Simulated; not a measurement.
# Collinear magnetic orders of MnF2

A self-consistent run ends on one state, which hangs on the start. Several orders of MnF2 are therefore started and their energies compared.

Method: LDA with U = 2.4 eV on Mn d; plane-wave spin-polarised DFT, collinear, default PAW files, self-consistent single point.

Most raw output is cut from this account.

In doubt: warnings of the run leave room for a lower electronic state (step 2), so energies may not be the lowest and differences between runs may mislead.

## Step 1: The starting structure

It takes space group P4_2/mnm (No. 136, tetragonal). Conventional cell: a = 4.874 Å, b = 4.874 Å, c = 3.311 Å, α = 90.00°, β = 90.00°, γ = 90.00°. Mn has 6 F at 2.10 to 2.13 Å nearest. F has 3 Mn at 2.10 to 2.13 Å nearest. Farther neighbours and most contacts between anions are not listed.

## Step 2: Order 1, typed as ferro ++

The density is converged from the given moments; the state reached depends on that start.

All moments start parallel, the simplest order.

The input, input.yaml:

```yaml
crystal:
  lattice:
    - [4.8738, 0.0, 0.0]
    - [0.0, 4.8738, 0.0]
    - [0.0, 0.0, 3.3107]
  atoms:
    - { symbol: Mn, position: [0.0, 0.0, 0.0], spin: 4.5 }
    - { symbol: Mn, position: [0.5, 0.5, 0.5], spin: 4.5 }
    - { symbol: F, position: [0.3053, 0.3053, 0.0] }
    - { symbol: F, position: [0.1947, 0.8053, 0.5] }
    - { symbol: F, position: [0.6947, 0.6947, 0.0] }
    - { symbol: F, position: [0.8053, 0.1947, 0.5] }
magnetization:
  spin_polarized: true
kpoints:
  mp_grid: { grid: [6, 6, 8] }
hamiltonian:
  xc: lda
  hubbard:
    sites: [{ species: Mn, l: d, u_eff: 2.4 }]
    projectors: ortho-atomic
scf:
  occupations: { method: fermi_dirac, width: 0.02 }
checkpoint:
  write: ground.run
  compress: false
  write_wavefunctions: false
  write_every: 100000
output:
  write_density: true
  write_potential: true
  elf: true
  volumetric_format: npy
```

Started as:

```bash
> dft run input.yaml --threads 4 --pin off --max-ram 8192MiB --backend cpu --events-out ev --progress --plain --runs-dir out
```

Elapsed: 9.2 s, on 4 threads of Arm Neoverse V1, shared host; peak memory 0.58 GiB.

Site moment by atom:

| atom | site moment (μB) |
| --- | --- |
| Mn1 | 4.20 |
| Mn2 | 4.20 |
| F3 | 0.09 |
| F4 | 0.09 |
| F5 | 0.09 |
| F6 | 0.09 |

The run ends ferromagnetic, with moments up to 4.20 μB.

Spin density in the ab plane at fractional z = 0.000, with atoms of Mn and F within 0.2 Å of it.

Ten even steps from '_' (0.0 e/Å³) to '@' (7.9 e/Å³), each cell a mean:
```
**::____________________..==
..__________________________
____________________________
____________________________
____________________________
____________________________
____________________________
____________________________
____________________________
____________________________
____________________________
--..______________________::
@@==____________________..**
```
Columns run along a (4.9 Å), rows up along b (4.9 Å). Atoms in or near the plane, at fractional coordinates: Mn at (0.00, 0.00), F at (0.31, 0.31), F at (0.69, 0.69).

Valence density in the ab plane at fractional z = 0.000, with atoms of Mn and F within 0.2 Å of it. It is the smooth field of the valence electrons, not physical close to the nuclei.

Values in e/Å³, 13 rows by 14 columns, each cell a mean:
```
16  7  1  0  0  0  0  0  0  0  0  0  3 11
 3  1  0  0  0  0  0  0  0  1  1  0  1  2
 0  0  0  0  0  0  0  0  1  4  4  2  0  0
 0  0  0  0  0  0  0  1  3 11 10  3  1  0
 0  0  0  0  0  0  0  0  2  7  7  2  0  0
 0  0  0  0  0  0  0  0  1  2  1  1  0  0
 0  0  0  0  1  0  0  0  0  0  0  0  0  0
 0  0  1  2  4  3  1  0  0  0  0  0  0  0
 0  0  1  6 12  7  1  0  0  0  0  0  0  0
 0  0  1  5  9  5  1  0  0  0  0  0  0  0
 1  1  1  1  2  1  0  0  0  0  0  0  0  1
 8  4  1  0  0  0  0  0  0  0  0  0  1  6
24 10  2  0  0  0  0  0  0  0  0  0  4 17
```
Columns run along a (4.9 Å), rows up along b (4.9 Å). Atoms in or near the plane, at fractional coordinates: Mn at (0.00, 0.00), F at (0.31, 0.31), F at (0.69, 0.69).

ELF in the ab plane at fractional z = 0.000, with atoms of Mn and F within 0.2 Å of it. It is the smooth field of the valence electrons, not physical close to the nuclei.

Values, 13 rows by 14 columns, each cell a mean:
```
0.80 0.63 0.31 0.10 0.04 0.01 0.01 0.05 0.15 0.20 0.14 0.14 0.43 0.74
0.47 0.34 0.16 0.07 0.03 0.01 0.05 0.27 0.56 0.67 0.58 0.27 0.18 0.39
0.14 0.11 0.07 0.04 0.02 0.02 0.14 0.53 0.78 0.79 0.78 0.69 0.29 0.12
0.05 0.04 0.03 0.02 0.01 0.02 0.19 0.61 0.79 0.59 0.60 0.78 0.58 0.16
0.03 0.01 0.01 0.02 0.02 0.03 0.12 0.48 0.77 0.70 0.72 0.80 0.60 0.19
0.01 0.02 0.07 0.15 0.18 0.11 0.06 0.20 0.54 0.73 0.76 0.67 0.41 0.10
0.01 0.12 0.38 0.58 0.63 0.49 0.22 0.08 0.15 0.34 0.39 0.29 0.12 0.02
0.05 0.32 0.67 0.80 0.77 0.76 0.57 0.20 0.05 0.05 0.06 0.03 0.01 0.01
0.07 0.37 0.74 0.75 0.53 0.72 0.74 0.39 0.07 0.02 0.01 0.01 0.02 0.03
0.09 0.22 0.64 0.77 0.65 0.77 0.75 0.41 0.06 0.01 0.02 0.04 0.06 0.08
0.27 0.17 0.27 0.64 0.78 0.76 0.60 0.25 0.03 0.01 0.03 0.07 0.15 0.25
0.67 0.49 0.19 0.19 0.39 0.41 0.25 0.06 0.01 0.02 0.05 0.13 0.35 0.60
0.87 0.70 0.34 0.10 0.07 0.06 0.03 0.01 0.01 0.03 0.07 0.19 0.51 0.81
```
Columns run along a (4.9 Å), rows up along b (4.9 Å). Atoms in or near the plane, at fractional coordinates: Mn at (0.00, 0.00), F at (0.31, 0.31), F at (0.69, 0.69).

## Step 3: Order 2, typed as antiferro q=(0,1/2,1/2) +−+−

Wavevectors q are in fractions of the reciprocal vectors of the first cell as typed.

Now an order with opposed moments, at the same cutoff and smearing.

The shells start from the occupation matrices of the lowest run so far, in the hope that the orders share one orbital state.

This order needs a doubled cell of 12 atoms.

The input, input.yaml:

```yaml
crystal:
  lattice:
    - [4.8738, 0.0, 0.0]
    - [0.0, 9.7476, 0.0]
    - [0.0, 4.8738, 3.3107]
  atoms:
    - { symbol: Mn, position: [0.0, 0.0, 0.0], spin: 4.5 }
    - { symbol: Mn, position: [0.0, 0.5, 0.0], spin: -4.5 }
    - { symbol: Mn, position: [0.5, 0.0, 0.5], spin: 4.5 }
    - { symbol: Mn, position: [0.5, 0.5, 0.5], spin: -4.5 }
    - { symbol: F, position: [0.3053, 0.15265, 0.0] }
    - { symbol: F, position: [0.3053, 0.65265, 0.0] }
    - { symbol: F, position: [0.1947, 0.15265, 0.5] }
    - { symbol: F, position: [0.1947, 0.65265, 0.5] }
    - { symbol: F, position: [0.6947, 0.34735, 0.0] }
    - { symbol: F, position: [0.6947, 0.84735, 0.0] }
    - { symbol: F, position: [0.8053, 0.84735, 0.5] }
    - { symbol: F, position: [0.8053, 0.34735, 0.5] }
magnetization:
  spin_polarized: true
kpoints:
  mp_grid: { grid: [6, 5, 8] }
hamiltonian:
  xc: lda
  hubbard:
    occupation_matrices:
      a0_more:
        matrix:
          - [0.9973, 0.0, 0.0, 0.0, 0.0012]
          - [0.0, 0.9971, 0.0009, 0.0, 0.0]
          - [0.0, 0.0009, 0.9971, 0.0, 0.0]
          - [0.0, 0.0, 0.0, 0.998, 0.0]
          - [0.0012, 0.0, 0.0, 0.0, 0.9958]
      a0_less:
        matrix:
          - [0.0468, 0.0, 0.0, 0.0, -0.0311]
          - [0.0, 0.057, -0.0266, 0.0, 0.0]
          - [0.0, -0.0266, 0.057, 0.0, 0.0]
          - [0.0, 0.0, 0.0, 0.0281, 0.0]
          - [-0.0311, 0.0, 0.0, 0.0, 0.0644]
      a1_more:
        matrix:
          - [0.9973, 0.0, 0.0, 0.0, -0.0012]
          - [0.0, 0.9971, -0.0009, 0.0, 0.0]
          - [0.0, -0.0009, 0.9971, 0.0, 0.0]
          - [0.0, 0.0, 0.0, 0.998, 0.0]
          - [-0.0012, 0.0, 0.0, 0.0, 0.9958]
      a1_less:
        matrix:
          - [0.0468, 0.0, 0.0, 0.0, 0.0311]
          - [0.0, 0.057, 0.0266, 0.0, 0.0]
          - [0.0, 0.0266, 0.057, 0.0, 0.0]
          - [0.0, 0.0, 0.0, 0.0281, 0.0]
          - [0.0311, 0.0, 0.0, 0.0, 0.0644]
    sites:
      - { site: 0, l: d, u_eff: 2.4, starting_ns: [{ spin: up, occupation_matrix: a0_more }, { spin: down, occupation_matrix: a0_less }] }
      - { site: 1, l: d, u_eff: 2.4, starting_ns: [{ spin: up, occupation_matrix: a0_less }, { spin: down, occupation_matrix: a0_more }] }
      - { site: 2, l: d, u_eff: 2.4, starting_ns: [{ spin: up, occupation_matrix: a1_more }, { spin: down, occupation_matrix: a1_less }] }
      - { site: 3, l: d, u_eff: 2.4, starting_ns: [{ spin: up, occupation_matrix: a1_less }, { spin: down, occupation_matrix: a1_more }] }
    projectors: ortho-atomic
scf:
  occupations: { method: fermi_dirac, width: 0.02 }
  lower_state_search: "off"
checkpoint:
  write: ground.run
  compress: false
  write_wavefunctions: false
  write_every: 100000
```

Run time: 27 s. Hardware: 4 threads; peak memory 1.7 GiB; 1.7 min of CPU time.

Site moment by atom:

| atom | site moment (μB) |
| --- | --- |
| Mn1 | 4.18 |
| Mn2 | -4.18 |
| Mn3 | 4.18 |
| Mn4 | -4.18 |
| F5 | 0.03 |
| F6 | -0.03 |
| F7 | 0.03 |
| F8 | -0.03 |
| F9 | -0.03 |
| F10 | 0.03 |
| F11 | 0.03 |
| F12 | -0.03 |

The run ends antiferromagnetic, with moments up to 4.18 μB, 5.83 meV an atom below the first run in free energy.

## Step 4: Run 3 (antiferro +−)

A self-consistent run from these starting moments shows which magnetic state they lead to.

To compare like with like, the orbital state of the lowest run so far is carried over.

The input, input.yaml:

```yaml
crystal:
  lattice:
    - [4.8738, 0.0, 0.0]
    - [0.0, 4.8738, 0.0]
    - [0.0, 0.0, 3.3107]
  atoms:
    - { symbol: Mn, position: [0.0, 0.0, 0.0], spin: 4.5 }
    - { symbol: Mn, position: [0.5, 0.5, 0.5], spin: -4.5 }
    - { symbol: F, position: [0.3053, 0.3053, 0.0] }
    - { symbol: F, position: [0.1947, 0.8053, 0.5] }
    - { symbol: F, position: [0.6947, 0.6947, 0.0] }
    - { symbol: F, position: [0.8053, 0.1947, 0.5] }
magnetization:
  spin_polarized: true
kpoints:
  mp_grid: { grid: [6, 6, 8] }
hamiltonian:
  xc: lda
  hubbard:
    occupation_matrices:
      a0_more:
        matrix:
          - [0.9967, 0.0002, -0.0004, 0.0, 0.0017]
          - [0.0002, 0.9966, 0.0013, 0.0, 0.0001]
          - [-0.0004, 0.0013, 0.9967, 0.0, 0.0002]
          - [0.0, 0.0, 0.0, 0.998, 0.0]
          - [0.0017, 0.0001, 0.0002, 0.0, 0.9946]
      a0_less:
        matrix:
          - [0.0497, -0.0006, 0.0018, 0.0, -0.0318]
          - [-0.0006, 0.0587, -0.0267, -0.0002, -0.001]
          - [0.0018, -0.0267, 0.0587, -0.0001, -0.0012]
          - [0.0, -0.0002, -0.0001, 0.0288, 0.0]
          - [-0.0318, -0.001, -0.0012, 0.0, 0.0674]
      a1_more:
        matrix:
          - [0.9967, -0.0002, -0.0004, 0.0, -0.0017]
          - [-0.0002, 0.9966, -0.0013, 0.0, 0.0001]
          - [-0.0004, -0.0013, 0.9967, 0.0, -0.0002]
          - [0.0, 0.0, 0.0, 0.998, 0.0]
          - [-0.0017, 0.0001, -0.0002, 0.0, 0.9946]
      a1_less:
        matrix:
          - [0.0497, 0.0006, 0.0018, 0.0, 0.0318]
          - [0.0006, 0.0587, 0.0267, 0.0002, -0.001]
          - [0.0018, 0.0267, 0.0587, -0.0001, 0.0012]
          - [0.0, 0.0002, -0.0001, 0.0288, 0.0]
          - [0.0318, -0.001, 0.0012, 0.0, 0.0674]
    sites:
      - { site: 0, l: d, u_eff: 2.4, starting_ns: [{ spin: up, occupation_matrix: a0_more }, { spin: down, occupation_matrix: a0_less }] }
      - { site: 1, l: d, u_eff: 2.4, starting_ns: [{ spin: up, occupation_matrix: a1_less }, { spin: down, occupation_matrix: a1_more }] }
    projectors: ortho-atomic
scf:
  occupations: { method: fermi_dirac, width: 0.02 }
  lower_state_search: "off"
checkpoint:
  write: ground.run
  compress: false
  write_wavefunctions: false
  write_every: 100000
```

The job ended after 20 s (4 threads; peak memory 0.96 GiB; 77 s of CPU time).

Site moment by atom:

| atom | site moment (μB) |
| --- | --- |
| Mn1 | 4.18 |
| Mn2 | -4.18 |
| F3 | -0.03 |
| F4 | 0.03 |
| F5 | -0.03 |
| F6 | 0.03 |

The run ends antiferromagnetic, with moments up to 4.18 μB, 10.9 meV an atom below the first run in free energy.

## Step 5: Start 4: antiferro q=(1/2,1/2,1/2) +−+−

To compare like with like, the orbital state of the lowest run so far is carried over.

The cell is doubled to 12 atoms to hold this order.

The input, input.yaml:

```yaml
crystal:
  lattice:
    - [9.7476, 0.0, 0.0]
    - [4.8738, 4.8738, 0.0]
    - [4.8738, 0.0, 3.3107]
  atoms:
    - { symbol: Mn, position: [0.0, 0.0, 0.0], spin: 4.5 }
    - { symbol: Mn, position: [0.5, 0.0, 0.0], spin: -4.5 }
    - { symbol: Mn, position: [0.75, 0.5, 0.5], spin: 4.5 }
    - { symbol: Mn, position: [0.25, 0.5, 0.5], spin: -4.5 }
    - { symbol: F, position: [0.0, 0.3053, 0.0] }
    - { symbol: F, position: [0.5, 0.3053, 0.0] }
    - { symbol: F, position: [0.4447, 0.8053, 0.5] }
    - { symbol: F, position: [0.9447, 0.8053, 0.5] }
    - { symbol: F, position: [0.0, 0.6947, 0.0] }
    - { symbol: F, position: [0.5, 0.6947, 0.0] }
    - { symbol: F, position: [0.0553, 0.1947, 0.5] }
    - { symbol: F, position: [0.5553, 0.1947, 0.5] }
magnetization:
  spin_polarized: true
kpoints:
  mp_grid: { grid: [6, 6, 12] }
hamiltonian:
  xc: lda
  hubbard:
    occupation_matrices:
      a0_more:
        matrix:
          - [0.996, 0.0, 0.0, 0.0, 0.0022]
          - [0.0, 0.9965, 0.0015, 0.0, 0.0]
          - [0.0, 0.0015, 0.9965, 0.0, 0.0]
          - [0.0, 0.0, 0.0, 0.998, 0.0]
          - [0.0022, 0.0, 0.0, 0.0, 0.9948]
      a0_less:
        matrix:
          - [0.052, 0.0, 0.0, 0.0, -0.0328]
          - [0.0, 0.0603, -0.0262, 0.0, 0.0]
          - [0.0, -0.0262, 0.0603, 0.0, 0.0]
          - [0.0, 0.0, 0.0, 0.0291, 0.0]
          - [-0.0328, 0.0, 0.0, 0.0, 0.0672]
      a1_more:
        matrix:
          - [0.996, 0.0, 0.0, 0.0, -0.0022]
          - [0.0, 0.9965, -0.0015, 0.0, 0.0]
          - [0.0, -0.0015, 0.9965, 0.0, 0.0]
          - [0.0, 0.0, 0.0, 0.998, 0.0]
          - [-0.0022, 0.0, 0.0, 0.0, 0.9948]
      a1_less:
        matrix:
          - [0.052, 0.0, 0.0, 0.0, 0.0328]
          - [0.0, 0.0603, 0.0262, 0.0, 0.0]
          - [0.0, 0.0262, 0.0603, 0.0, 0.0]
          - [0.0, 0.0, 0.0, 0.0291, 0.0]
          - [0.0328, 0.0, 0.0, 0.0, 0.0672]
    sites:
      - { site: 0, l: d, u_eff: 2.4, starting_ns: [{ spin: up, occupation_matrix: a0_more }, { spin: down, occupation_matrix: a0_less }] }
      - { site: 1, l: d, u_eff: 2.4, starting_ns: [{ spin: up, occupation_matrix: a0_less }, { spin: down, occupation_matrix: a0_more }] }
      - { site: 2, l: d, u_eff: 2.4, starting_ns: [{ spin: up, occupation_matrix: a1_more }, { spin: down, occupation_matrix: a1_less }] }
      - { site: 3, l: d, u_eff: 2.4, starting_ns: [{ spin: up, occupation_matrix: a1_less }, { spin: down, occupation_matrix: a1_more }] }
    projectors: ortho-atomic
scf:
  occupations: { method: fermi_dirac, width: 0.02 }
  lower_state_search: "off"
checkpoint:
  write: ground.run
  compress: false
  write_wavefunctions: false
  write_every: 100000
```

Elapsed: 29 s, on 4 threads; peak memory 1.3 GiB.

The run ends antiferromagnetic, with moments up to 4.18 μB, 5.68 meV an atom below the first run in free energy.

## Step 6: Order 5, typed as antiferro q=(0,1/2,1/2) +−+−

The same order again, its shells started from the orbital state of the lowest run.

input.yaml, the sections that differ from step 5:

```yaml
crystal:
  lattice:
    - [4.8738, 0.0, 0.0]
    - [0.0, 9.7476, 0.0]
    - [0.0, 4.8738, 3.3107]
  atoms:
    - { symbol: Mn, position: [0.0, 0.0, 0.0], spin: 4.5 }
    - { symbol: Mn, position: [0.0, 0.5, 0.0], spin: -4.5 }
    - { symbol: Mn, position: [0.5, 0.0, 0.5], spin: 4.5 }
    - { symbol: Mn, position: [0.5, 0.5, 0.5], spin: -4.5 }
    - { symbol: F, position: [0.3053, 0.15265, 0.0] }
    - { symbol: F, position: [0.3053, 0.65265, 0.0] }
    - { symbol: F, position: [0.1947, 0.15265, 0.5] }
    - { symbol: F, position: [0.1947, 0.65265, 0.5] }
    - { symbol: F, position: [0.6947, 0.34735, 0.0] }
    - { symbol: F, position: [0.6947, 0.84735, 0.0] }
    - { symbol: F, position: [0.8053, 0.84735, 0.5] }
    - { symbol: F, position: [0.8053, 0.34735, 0.5] }
kpoints:
  mp_grid: { grid: [6, 5, 8] }
# magnetization, hamiltonian, scf, checkpoint: as in step 5
```

Run time: 26 s. Hardware: 4 threads; peak memory 1.7 GiB; 1.7 min of CPU time.

The run ends antiferromagnetic, with moments up to 4.18 μB, 5.83 meV an atom below the first run in free energy.

It ends on the same state as the earlier run of this order.

## Step 7: Run 6 (ferro ++)

An open shell under U can end in several orbital states, so this order is run again from the occupation matrices of the lowest run so far.

The input, input.yaml:

```yaml
crystal:
  lattice:
    - [4.8738, 0.0, 0.0]
    - [0.0, 4.8738, 0.0]
    - [0.0, 0.0, 3.3107]
  atoms:
    - { symbol: Mn, position: [0.0, 0.0, 0.0], spin: 4.5 }
    - { symbol: Mn, position: [0.5, 0.5, 0.5], spin: 4.5 }
    - { symbol: F, position: [0.3053, 0.3053, 0.0] }
    - { symbol: F, position: [0.1947, 0.8053, 0.5] }
    - { symbol: F, position: [0.6947, 0.6947, 0.0] }
    - { symbol: F, position: [0.8053, 0.1947, 0.5] }
magnetization:
  spin_polarized: true
kpoints:
  mp_grid: { grid: [6, 6, 8] }
hamiltonian:
  xc: lda
  hubbard:
    occupation_matrices:
      a0_more:
        matrix:
          - [0.996, 0.0, 0.0, 0.0, 0.0022]
          - [0.0, 0.9965, 0.0015, 0.0, 0.0]
          - [0.0, 0.0015, 0.9965, 0.0, 0.0]
          - [0.0, 0.0, 0.0, 0.998, 0.0]
          - [0.0022, 0.0, 0.0, 0.0, 0.9948]
      a0_less:
        matrix:
          - [0.052, 0.0, 0.0, 0.0, -0.0328]
          - [0.0, 0.0603, -0.0262, 0.0, 0.0]
          - [0.0, -0.0262, 0.0603, 0.0, 0.0]
          - [0.0, 0.0, 0.0, 0.0291, 0.0]
          - [-0.0328, 0.0, 0.0, 0.0, 0.0672]
      a1_more:
        matrix:
          - [0.996, 0.0, 0.0, 0.0, -0.0022]
          - [0.0, 0.9965, -0.0015, 0.0, 0.0]
          - [0.0, -0.0015, 0.9965, 0.0, 0.0]
          - [0.0, 0.0, 0.0, 0.998, 0.0]
          - [-0.0022, 0.0, 0.0, 0.0, 0.9948]
      a1_less:
        matrix:
          - [0.052, 0.0, 0.0, 0.0, 0.0328]
          - [0.0, 0.0603, 0.0262, 0.0, 0.0]
          - [0.0, 0.0262, 0.0603, 0.0, 0.0]
          - [0.0, 0.0, 0.0, 0.0291, 0.0]
          - [0.0328, 0.0, 0.0, 0.0, 0.0672]
    sites:
      - { site: 0, l: d, u_eff: 2.4, starting_ns: [{ spin: up, occupation_matrix: a0_more }, { spin: down, occupation_matrix: a0_less }] }
      - { site: 1, l: d, u_eff: 2.4, starting_ns: [{ spin: up, occupation_matrix: a1_more }, { spin: down, occupation_matrix: a1_less }] }
    projectors: ortho-atomic
scf:
  occupations: { method: fermi_dirac, width: 0.02 }
  lower_state_search: "off"
checkpoint:
  write: ground.run
  compress: false
  write_wavefunctions: false
  write_every: 100000
```

It took 7 s on 4 threads; peak memory 0.55 GiB; 26 s of CPU time.

The run ends ferromagnetic, with moments up to 4.20 μB.

It ends on the same state as the earlier run of this order.

## Step 8: Energies of the orders

Lowest of the starts tried; no proof of the ground state. Ranking, by row:

| typed order | final state | order kept | energy over the lowest (meV an atom) | energy (meV a magnetic atom) | largest moment (μB) | net moment (μB a cell) | atoms |
| --- | --- | --- | --- | --- | --- | --- | --- |
| antiferro +- | antiferromagnetic | yes | 0 | 0 | 4.175 | 0 | 6 |
| antiferro q=(0,1/2,1/2) +-+- | antiferromagnetic | yes | 5.036 | 15.11 | 4.182 | 0 | 12 |
| antiferro q=(1/2,1/2,1/2) +-+- | antiferromagnetic | yes | 5.178 | 15.53 | 4.183 | 0 | 12 |
| ferro ++ | ferromagnetic | yes | 10.86 | 32.58 | 4.197 | 10 | 6 |

## Step 9: Against a Heisenberg model

Couplings from a run on the lowest state (constrained moments), the nearest shells, then any above a tenth of the largest J:

| pair | distance (Å) | mean J (meV) | range within the shell (meV) |
| --- | --- | --- | --- |
| Mn–Mn | 3.31 | -0.159 | 0 |
| Mn–Mn | 3.82 | -2.04 | 0 |
| Mn–Mn | 4.87 | 0.00451 | 0 |
| Mn–Mn | 5.89 | -0.0282 | 0 |
| Mn–Mn | 6.04 | 0.0120 | 0 |
| Mn–Mn | 6.62 | -0.0307 | 0 |
| Mn–Mn | 6.89 | -0.0318 | 0.061 |
| Mn–Mn | 7.65 | 0.00756 | 0 |

With E = −Σ J e·e over ordered pairs, summed pair by pair out to 11.47 Å, the orders cost (meV a magnetic atom):

| typed order | self-consistent | from the couplings |
| --- | --- | --- |
| antiferro +- | 0.0 | 0.0 |
| antiferro q=(0,1/2,1/2) +-+- | 15.1 | 15.1 |
| antiferro q=(1/2,1/2,1/2) +-+- | 15.5 | 15.8 |
| ferro ++ | 32.6 | 32.5 |

## Step 10: What came out

| Quantity | Value |
| --- | --- |
| lowest state found | antiferromagnetic (typed antiferro +−) |
| largest site moment in that state | 4.18 μB |
| net moment a cell in that state | 0 μB |
| next state | antiferromagnetic, 15.1 meV a magnetic atom higher |

In words: Of the runs that finished, the antiferromagnetic state from the start «antiferro +−» lies lowest, with moments up to 4.18 μB, 15 meV a magnetic atom below the next, another antiferromagnetic state. The moments on Mn change by no more than 1 % between the orders, so they keep their size. The couplings rank the orders as the self-consistent runs do; the largest miss is 0.224 meV, on an order at 15.5 meV.

To bear in mind: The k meshes of the cells are not all equivalent, which blurs small differences. Only 4 distinct end states were reached, which is no proof of the ground state: further patterns and wavevectors are not in the ranking. The cell is a database entry; whether it is the phase that this substance takes at low temperature was not checked, so the results belong to this structure alone. The program's own search for lower states was off in the run that this rests on.

[Logs and program files are shortened in this print: banners, set-up blocks, solver, clock and traceback lines can be left out without a mark of their own.]

[Logs are printed without paths, hosts, clocks, repeated set-up lines and the standing remarks that a program may print on its own settings, such as how far it seeks lower states.]

[Hosts, paths, dates, database ids (printed as entryN), source tags and the programs' standing remarks are cut or masked in the printed files.]

[Where a cell is said to come from a database of computed structures, the database is the Materials Project.]
